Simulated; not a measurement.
## LiF (Griceite, Fm-3m): thermal expansion from first principles

Aim: the lattice, expansion, heat capacity and bulk modulus of LiF (Griceite) as it warms.

Measurements to reproduce:
- volume expansion coefficient 99.6 1e-6/K and heat capacity C_P per formula unit 42 J/mol/K near room temperature (given in “High-Throughput Prediction of Finite-Temperature Properties using the Quasi-Harmonic Approximation”, 2016, arXiv:1603.06924)
- volume expansion coefficient 106.5 1e-6/K near room temperature (given in “Descriptors for thermal expansion in solids”, 2017, arXiv:1701.03966)

Main program and level: unnamed code; DFT LDA, scalar-relativistic, plane waves, PAW, in the first sound run; inputs show where later runs differ.

## Step 1: Set-up

It takes space group Fm-3m (No. 225, cubic). The conventional cell has a = 4.028 Å, b = 4.028 Å, c = 4.028 Å, α = 90.00°, β = 90.00°, γ = 90.00°. Li has 6 F at 2.01 Å nearest. Nearest to F lie 6 Li at 2.01 Å. Farther neighbours and most contacts between anions are not listed.

## Step 2: Probe on a coarse mesh

Before spending time, one coarse run tells the gap and the pressure of the starting cell.

File input.yaml:

```yaml
crystal:
  lattice:
    - [0.0, 2.014, 2.014]
    - [2.014, 0.0, 2.014]
    - [2.014, 2.014, 0.0]
  atoms:
    - { symbol: Li, position: [0.0, 0.0, 0.0] }
    - { symbol: F, position: [0.5, 0.5, 0.5] }
kpoints:
  mp_grid: { grid: [8, 8, 8] }
hamiltonian:
  xc: lda
scf:
  occupations: { method: gaussian, width: 0.1 }
output:
  forces: true
  stress: true
  eigenvalues: true
```

Launch:

```console
$ dft run input.yaml --threads 4 --pin off --max-ram 8192MiB --backend cpu --events-out ev --progress --plain --runs-dir out
```

Numbers of over 12 decimals in the logs are rounded to 6 here.

Log:

```text
Engine: dft, aarch64-unknown-linux-gnu
Pseudopotentials: kind: paw
Pseudopotential: Li, paw, valence charge 3, recommended cutoff 420 eV (normal), Li.paw
Pseudopotential: F, paw, valence charge 7, recommended cutoff 420 eV (normal), F.paw
Functional definition: SPW92
  exchange = slater_x
  correlation = pw_c
Crystal: 2 atoms, lattice volume = 16.338 Å³
Basis set: ecut = 420 eV, 331 PW (Γ)
Bands: 9, of which v1, the nominal top of the filled ones, is band 5 counted from 1 (4 counted from 0)
Symmetry: 48 space group operations
Space group: Fm-3m (ITA 225), of the structure as read, at distance tolerance 2.5e-5 Å
k-points: 29 of 512
Non-local potential: Li, projectors of the file, l = 0: 3, l = 1: 2, l = 2: 1
Non-local potential: F, projectors of the file, l = 0: 2, l = 1: 2, l = 2: 1
PAW form: soft (Blöchl's): semilocal exchange-correlation on the pseudo side does not see the compensation charge
PAW frozen core: F, regenerated for the run's functional, and the local potential with it (the file was generated under x = pbe(κ = 0.804, μ = 0.219515), c = pbe(β = 0.066725))
PAW one-centre angular grid: Li, 110 points (default); XC on 64 Gauss nodes
PAW one-centre angular grid: F, 110 points (default); XC on 64 Gauss nodes
Initial density: superposition of atomic densities (neutral atoms: chi_scale 0, normalization atom), corrected by the library's trained network
Initial wavefunctions: pseudopotential atomic-orbital guess
Functional: x = slater, c = lda
SCF iter   1: F=—  HF=-998.687054 eV  |F-HF|=—  |Δ(HF+E_count)|=         —  Δρ=2.12e-2  dr2=5.02e-2  ethr=1.77e-3  ⟨swp⟩=4.2  Hψ=1570  notcnv=0
preconditioner: auto → none  [insulator: Δε(μ)=8.616 eV  Ē_g=21.999 eV  σ=0.100 eV  W_gap=1.00  n_scr=0 (ndim 8)  ℏωp=26.0 eV  f_vac=0.000  D(μ)=0.00/eV (n_scr^D=0)  ε∞_Penn≈2.4]
SCF iter   2: F=—  HF=-998.669367 eV  |F-HF|=—  |Δ(HF+E_count)|=   1.77e-2  Δρ=9.94e-3  dr2=6.49e-3  ethr=5.02e-4  ⟨swp⟩=2.9  Hψ=722  notcnv=0
SCF iter   3: F=—  HF=-998.666538 eV  |F-HF|=—  |Δ(HF+E_count)|=   2.83e-3  Δρ=2.03e-3  dr2=3.57e-4  ethr=6.49e-5  ⟨swp⟩=2.6  Hψ=444  notcnv=0
SCF iter   4: F=—  HF=-998.666162 eV  |F-HF|=—  |Δ(HF+E_count)|=   3.76e-4  Δρ=3.35e-4  dr2=6.78e-6  ethr=3.57e-6  ⟨swp⟩=2.0  Hψ=290  notcnv=0
SCF iter   5: F=—  HF=-998.666156 eV  |F-HF|=—  |Δ(HF+E_count)|=   6.02e-6  Δρ=3.85e-5  dr2=2.04e-7  ethr=6.78e-8  ⟨swp⟩=2.0  Hψ=290  notcnv=0
SCF iter   6: F=-998.666156 eV  HF=-998.666156 eV  |F-HF|=9.90e-11  |Δ(HF+E_count)|=   8.35e-8  Δρ=1.21e-6  dr2=1.62e-10  ethr=1.00e-9  ⟨swp⟩=4.6  Hψ=1060  notcnv=0
SCF 1 converged in 6 iterations: F = -998.666156 eV  dr2 = 1.62e-10
  greatest PAW one-centre occupation: 1.000 electrons in one spin orbital (limit 2), on the Li atom at site 0 (counted from 0), in its partial waves of l = 0
SCF converged after 6 iterations
Free energy (F): -998.666156 eV
Harris-Foulkes:  -998.666156 eV  (|F-HF|=9.90e-11)
Internal energy: -998.666156 eV  (E = F + TS)
E sigma→0 (E₀):  -998.666156 eV
Fermi energy:    5.003062 eV
--- Per-component energies (eV) ---
  E_band       = -118.868547
  E_kinetic    = 228.528484
  E_local      = -639.063630  (includes V_loc(G=0)·N_el)
  E_nonlocal   = 42.865132
  E_hartree    = 221.794478
  E_xc         = -89.573001
  E_vxc        = -116.072505  (∫ρ·V_xc dr)
  E_paw        = -206.203359  (= ΣΔE_a)
  E_vpaw       = -78.717438  (= ΣTr[D̂ρ^β])
  E_aug_tail   = 0.002175  (compensation charges beyond the density's cutoff)
  E_ewald      = -557.129686
  E_core_change = 0.113252  (= ΣΔE_core)
  E_smearing   = -0.000000  (= −TS)
  E_closure    = -0.000000  (closes the sum)
  Σ components = -998.666156   (vs F -998.666156, Δ=0.00e0)
--- Forces (eV/Å), atoms counted from 1 ---
  atom   1  Li    -0.00000000    -0.00000000     0.00000000
  atom   2  F      0.00000000    -0.00000000     0.00000000
  max |Σ_I F_I| component: 3.12e-29 eV/Å
--- Stress (GPa, compression-positive) ---
       -6.461982       0.000000       0.000000
        0.000000      -6.461982       0.000000
        0.000000       0.000000      -6.461982
  P = ⅓ Tr σ = -6.4620 GPa (-64.620 kbar)
--- Band table (eV; the first three rows and the last of 29) ---
  k-point 0: bands = ["-39.1193", "-18.9991", "0.5808", "0.5808", "0.5808", "9.4241", "24.0334", "24.0334", "24.0334"]
  k-point 1: bands = ["-39.1092", "-18.9382", "0.1365", "0.5457", "0.5457", "9.8524", "20.7341", "22.4428", "22.4428"]
  k-point 2: bands = ["-39.0848", "-18.7858", "-0.8176", "0.4628", "0.4628", "10.6335", "18.1151", "20.6683", "20.6683"]
  k-point 28: bands = ["-39.0316", "-18.3001", "-1.5658", "-1.5658", "-0.2281", "15.2329", "15.2329", "17.6006", "19.5056"]
```

Run time: 0.26 s. Hardware: 4 threads of Arm Neoverse V1, shared host; peak memory 0.24 GiB.

Numbers from this step:

```yaml
pressure: -6.462 GPa
gap_on_the_k_mesh: 8.843 eV
volume_per_atom: 8.169 Å³
```

The start is under -6.5 GPa at this level and looks like an insulator or semiconductor on this mesh.

## Step 3: Relaxation

Phonons are second derivatives about a minimum, so cell and atoms are relaxed first, inside the symmetry of the start.

input.yaml, the sections that differ from step 2:

```yaml
kpoints:
  mp_grid: { grid: [10, 10, 10] }
scf:
  occupations: { method: gaussian, width: 0.02 }
output:
  forces: true
  stress: true
  eigenvalues: true
  write_density: true
  write_potential: true
  elf: true
  volumetric_format: npy
relax:
  adjacent_minimum: "off"
  f_tol: 0.005
  max_steps: 80
  cell: { stress_tol: 0.05 }
# crystal, hamiltonian: as in step 2
```

Log:

```text
[...]
Crystal: 2 atoms, lattice volume = 16.338 Å³
Basis set: ecut = 420 eV, 331 PW (Γ)
Bands: 9, of which v1, the nominal top of the filled ones, is band 5 counted from 1 (4 counted from 0)
Symmetry: 48 space group operations
[...]
k-points: 47 of 1000
[...]
SCF iter   1: F=—  HF=-998.687102 eV  |F-HF|=—  |Δ(HF+E_count)|=         —  Δρ=2.16e-2  dr2=5.21e-2  ethr=1.77e-3  ⟨swp⟩=4.9  Hψ=2637  notcnv=0
[...]
SCF iter   6: F=-998.666306 eV  HF=-998.666306 eV  |F-HF|=1.74e-11  |Δ(HF+E_count)|=   2.55e-8  Δρ=8.05e-7  dr2=5.14e-11  ethr=4.96e-10  ⟨swp⟩=4.0  Hψ=1854  notcnv=0
SCF 1 converged in 6 iterations: F = -998.666306 eV  dr2 = 5.14e-11
[...]
relax step   1: F+E_penalty+E_count = -998.66630617 eV  Δ(F+E_penalty+E_count) = +0.000e0 eV  max|allowed force component| = 6.981e-29 eV/Å  Δτ_max = 0.0000 Å  P = -6.459 GPa  Ω = 16.338 Å³  (6 SCF iters, dr2 threshold 1.00e-7 eV, accepted)
Crystal: 2 atoms, lattice volume = 15.894 Å³
[...]
iter 1 solved again at ethr=1.56e-6 eV; its pass at ethr=3.10e-3 eV (dr2=1.56e-4 eV) is discarded
[...]
SCF iter   4: F=-998.684323 eV  HF=-998.684323 eV  |F-HF|=1.73e-9  |Δ(HF+E_count)|=   1.16e-6  Δρ=2.48e-5  dr2=2.81e-8  ethr=2.00e-9  ⟨swp⟩=5.0  Hψ=2071  notcnv=0
SCF 2 converged in 4 iterations: F = -998.684323 eV  dr2 = 2.81e-8
relax step   2: F+E_penalty+E_count = -998.68432260 eV  Δ(F+E_penalty+E_count) = -1.802e-2 eV  max|allowed force component| = 3.044e-29 eV/Å  Δτ_max = 0.0000 Å  P = -4.461 GPa  Ω = 15.894 Å³  energy of the carried Pulay correction = +2.832e-3 eV  (4 SCF iters, dr2 threshold 2.00e-7 eV, accepted)
Crystal: 2 atoms, lattice volume = 14.985 Å³
Basis set: ecut = 420 eV, 283 PW (Γ)
[...]
SCF iter   5: F=-998.702399 eV  HF=-998.702399 eV  |F-HF|=1.77e-10  |Δ(HF+E_count)|=   1.72e-8  Δρ=2.86e-6  dr2=6.00e-10  ethr=1.25e-9  ⟨swp⟩=6.9  Hψ=2482  notcnv=0
SCF 3 converged in 5 iterations: F = -998.702399 eV  dr2 = 6.00e-10
relax step   3: F+E_penalty+E_count = -998.70239895 eV  Δ(F+E_penalty+E_count) = -1.808e-2 eV  max|allowed force component| = 5.088e-29 eV/Å  Δτ_max = 0.0000 Å  P = +0.428 GPa  Ω = 14.985 Å³  energy of the carried Pulay correction = +8.881e-3 eV  (5 SCF iters, dr2 threshold 2.00e-7 eV, accepted)
[...]
relax step   4: F+E_penalty+E_count = -998.70197816 eV  Δ(F+E_penalty+E_count) = +4.208e-4 eV  max|allowed force component| = 9.516e-30 eV/Å  Δτ_max = 0.0000 Å  P = -0.027 GPa  Ω = 15.060 Å³  energy of the carried Pulay correction = +8.366e-3 eV  (4 SCF iters, dr2 threshold 2.00e-7 eV, accepted)
[...]
relax step   5: F+E_penalty+E_count = -998.69670965 eV  Δ(F+E_penalty+E_count) = +5.269e-3 eV  max|allowed force component| = 1.163e-29 eV/Å  Δτ_max = 0.0000 Å  P = -0.738 GPa  Ω = 15.060 Å³  stress off target by 7.38e-1 GPa  SCF on the basis re-selected at this cell (its energy is not comparable with the rows above)  (5 SCF iters)
[...]
relax step   6: F+E_penalty+E_count = -998.69778469 eV  Δ(F+E_penalty+E_count) = -1.075e-3 eV  max|allowed force component| = 1.017e-29 eV/Å  Δτ_max = 0.0000 Å  P = -0.002 GPa  Ω = 14.941 Å³  energy of the carried Pulay correction = +7.987e-4 eV  (4 SCF iters, dr2 threshold 2.00e-7 eV, accepted)
[...]
relax step   7: F+E_penalty+E_count = -998.69701447 eV  Δ(F+E_penalty+E_count) = +7.702e-4 eV  max|allowed force component| = 1.221e-29 eV/Å  Δτ_max = 0.0000 Å  P = -0.061 GPa  Ω = 14.941 Å³  stress off target by 6.15e-2 GPa  SCF on the basis re-selected at this cell (its energy is not comparable with the rows above)  (5 SCF iters)
[...]
relax step   8: F+E_penalty+E_count = -998.69708216 eV  Δ(F+E_penalty+E_count) = -6.769e-5 eV  max|allowed force component| = 7.404e-30 eV/Å  Δτ_max = 0.0000 Å  P = -0.003 GPa  Ω = 14.932 Å³  energy of the carried Pulay correction = +6.575e-5 eV  (3 SCF iters, dr2 threshold 9.45e-9 eV, accepted)
[...]
SCF iter   4: F=-998.696913 eV  HF=-998.696913 eV  |F-HF|=1.14e-13  |Δ(HF+E_count)|=  2.01e-10  Δρ=2.47e-7  dr2=2.28e-12  ethr=1.00e-12  ⟨swp⟩=3.1  Hψ=1674  notcnv=0
SCF 9 converged in 4 iterations: F = -998.696913 eV  dr2 = 2.28e-12
relax step   9: F+E_penalty+E_count = -998.69691309 eV  Δ(F+E_penalty+E_count) = +1.691e-4 eV  max|allowed force component| = 1.110e-29 eV/Å  Δτ_max = 0.0000 Å  P = -0.006 GPa  Ω = 14.932 Å³  stress off target by 6.38e-3 GPa  SCF on the basis re-selected at this cell (its energy is not comparable with the rows above)  (4 SCF iters)
[...]
SCF converged after 4 iterations
Free energy (F): -998.696913 eV
[...]
Internal energy: -998.696913 eV  (E = F + TS)
E sigma→0 (E₀):  -998.696913 eV
Fermi energy:    6.199141 eV
[...]
--- Stress (GPa, compression-positive) ---
       -0.006379      -0.000000       0.000000
       -0.000000      -0.006379       0.000000
       -0.000000      -0.000000      -0.006379
  P = ⅓ Tr σ = -0.0064 GPa (-0.064 kbar)
--- Band table (eV; the first three rows and the last of 47) ---
[...]
--- Relaxed structure (6 steps of the walk, 6 accepted, 3 SCFs on fresh bases) ---
  F+E_penalty+E_count = -998.69691309 eV   max|allowed force component| = 1.110e-29 eV/Å   (the final SCF, on the basis selected at the relaxed cell)
  cell:  # Å, volume = 14.9316 Å³
    - [0, 1.954454, 1.954454]
    - [1.954454, 0, 1.954454]
    - [1.954454, 1.954454, 0]
  atoms:
    - { symbol: Li, position: [0, 0, 0] }
    - { symbol: F, position: [0.5, 0.5, 0.5] }
```

The job ended after 2.2 s (4 threads; peak memory 0.27 GiB; 6.7 s of CPU time).

The steps of the relaxation:

| step | energy less that of the first step (eV) | largest force component (eV/Å) | pressure (GPa) | volume (Å³) |
| --- | --- | --- | --- | --- |
| 1 | 0.0000 | 0.0000 | -6.46 | 16.34 |
| 2 | -0.0180 | 0.0000 | -4.46 | 15.89 |
| 3 | -0.0361 | 0.0000 | 0.43 | 14.99 |
| 4 | -0.0357 | 0.0000 | -0.03 | 15.06 |
| 5* | -0.0304 | 0.0000 | -0.74 | 15.06 |
| 6 | -0.0315 | 0.0000 | 0.00 | 14.94 |
| 7* | -0.0307 | 0.0000 | -0.06 | 14.94 |
| 8 | -0.0308 | 0.0000 | 0.00 | 14.93 |
| 9* | -0.0306 | 0.0000 | -0.01 | 14.93 |

Relaxation steps marked * repeat the geometry before them on a plane-wave basis chosen anew for their cell, so energy and pressure can jump there.

Forces are held to the 48 operations that the run works with; a distortion that breaks them can't arise in this run.

| conventional cell, symmetrised | before | after | change |
| --- | --- | --- | --- |
| a (Å) | 4.028 | 3.909 | -3.0 % |
| b (Å) | 4.028 | 3.909 | -3.0 % |
| c (Å) | 4.028 | 3.909 | -3.0 % |
| volume (Å³/atom) | 8.17 | 7.47 | -8.6 % |

Final coordinates:

```xyz
2
Lattice="0.0000 1.9545 1.9545 1.9545 0.0000 1.9545 1.9545 1.9545 0.0000" Properties=species:S:1:pos:R:3 pbc="T T T"
Li    0.0000    0.0000    0.0000
F     1.9545    1.9545    1.9545
```

This step gave:

* pressure: -0.006379 GPa
* gap on the k-mesh: 9.697 eV
* volume per atom: 7.466 Å³

Valence density in the ac plane of the conventional cell at fractional y = 0.000, with atoms of Li and F within 0.2 Å of it. It is the smooth field of the valence electrons, not physical close to the nuclei.

Ten even steps from '_' (0 e/Å³) to '@' (13 e/Å³), each cell a mean:
```
==..______::**##==..______--
____________::::..__________
____________________________
____________________________
..________________________..
++--________..::..______..==
@@++..______==**::______::##
##==..______--==..______::**
::..______________________::
____________________________
____________________________
____________....____________
::..______..==++--________..
**::______::##@@++..______==
```
Columns run along a (3.9 Å), rows up along c (3.9 Å), edges of the conventional cell, whose origin can differ from the input's. Atoms in or near the plane, at fractional coordinates: Li at (0.00, 0.00), Li at (0.50, 0.50), F at (0.50, 0.00), F at (0.00, 0.50).

Electrostatic potential energy in the ac plane of the conventional cell at fractional y = 0.000, with atoms of Li and F within 0.2 Å of it. With pseudopotentials it is smooth inside the atoms' cores, unlike the true potential.

Values in eV, 14 rows by 14 columns, each cell a mean:
```
-27 -18  -5   5   3 -20 -37 -38 -32 -10   6   2 -10 -23
-13  -7   2   6   7  -4 -20 -25 -15   3   7   5  -2 -10
  1   4   6   7   8   7   3   1   5   8   8   7   5   2
  6   7   7   8   7   6   5   5   6   7   8   8   7   6
-14  -5   6   7   6   2  -5  -7  -2   4   7   8   3 -10
-36 -27  -5   7   4  -7 -18 -22 -14  -2   6   5 -15 -32
-40 -36 -14   6   1 -13 -27 -32 -22  -7   5   1 -25 -38
-38 -32 -10   6   2 -10 -23 -27 -18  -5   5   3 -20 -37
-25 -15   3   7   5  -2 -10 -13  -7   2   6   7  -4 -20
  1   5   8   8   7   5   2   1   4   6   7   8   7   3
  5   6   7   8   8   7   6   6   7   7   8   7   6   5
 -7  -2   4   7   8   3 -10 -14  -5   6   7   6   2  -5
-22 -14  -2   6   5 -15 -32 -36 -27  -5   7   4  -7 -18
-32 -22  -7   5   1 -25 -38 -40 -36 -14   6   1 -13 -27
```
Columns run along a (3.9 Å; values clipped at the 3rd and 97th percentile), rows up along c (3.9 Å), edges of the conventional cell, whose origin can differ from the input's. Atoms in or near the plane, at fractional coordinates: Li at (0.00, 0.00), Li at (0.50, 0.50), F at (0.50, 0.00), F at (0.00, 0.50).

ELF in the ac plane of the conventional cell at fractional y = 0.000, with atoms of Li and F within 0.2 Å of it. It is the smooth field of the valence electrons, not physical close to the nuclei.

Values, 14 rows by 14 columns, each cell a mean:
```
0.92 0.62 0.12 0.24 0.67 0.79 0.69 0.64 0.76 0.78 0.52 0.11 0.31 0.80
0.38 0.18 0.04 0.17 0.54 0.74 0.79 0.79 0.79 0.70 0.37 0.07 0.09 0.31
0.11 0.09 0.06 0.08 0.28 0.54 0.67 0.71 0.64 0.44 0.15 0.05 0.07 0.11
0.55 0.48 0.30 0.10 0.08 0.17 0.24 0.25 0.21 0.11 0.05 0.15 0.37 0.52
0.79 0.75 0.61 0.30 0.06 0.04 0.12 0.18 0.10 0.03 0.11 0.44 0.70 0.78
0.71 0.77 0.75 0.48 0.09 0.18 0.62 0.74 0.48 0.10 0.21 0.64 0.79 0.76
0.51 0.71 0.79 0.55 0.11 0.38 0.92 0.97 0.74 0.18 0.25 0.71 0.79 0.64
0.64 0.76 0.78 0.52 0.11 0.31 0.80 0.92 0.62 0.12 0.24 0.67 0.79 0.69
0.79 0.79 0.70 0.37 0.07 0.09 0.31 0.38 0.18 0.04 0.17 0.54 0.74 0.79
0.71 0.64 0.44 0.15 0.05 0.07 0.11 0.11 0.09 0.06 0.08 0.28 0.54 0.67
0.25 0.21 0.11 0.05 0.15 0.37 0.52 0.55 0.48 0.30 0.10 0.08 0.17 0.24
0.18 0.10 0.03 0.11 0.44 0.70 0.78 0.79 0.75 0.61 0.30 0.06 0.04 0.12
0.74 0.48 0.10 0.21 0.64 0.79 0.76 0.71 0.77 0.75 0.48 0.09 0.18 0.62
0.97 0.74 0.18 0.25 0.71 0.79 0.64 0.51 0.71 0.79 0.55 0.11 0.38 0.92
```
Columns run along a (3.9 Å), rows up along c (3.9 Å), edges of the conventional cell, whose origin can differ from the input's. Atoms in or near the plane, at fractional coordinates: Li at (0.00, 0.00), Li at (0.50, 0.50), F at (0.50, 0.00), F at (0.00, 0.50).

The relaxation ends with a pressure of -0.01 GPa.

(Continued in part 2 of 4.)

[Logs are printed without paths, hosts, clocks, repeated set-up lines and the standing remarks that a program may print on its own settings, such as how far it seeks lower states.]

[Hosts, paths, dates, database ids (printed as entryN), source tags and the programs' standing remarks are cut or masked in the printed files.]

[A step with changed settings may run another functional than the one named; its input shows which.]
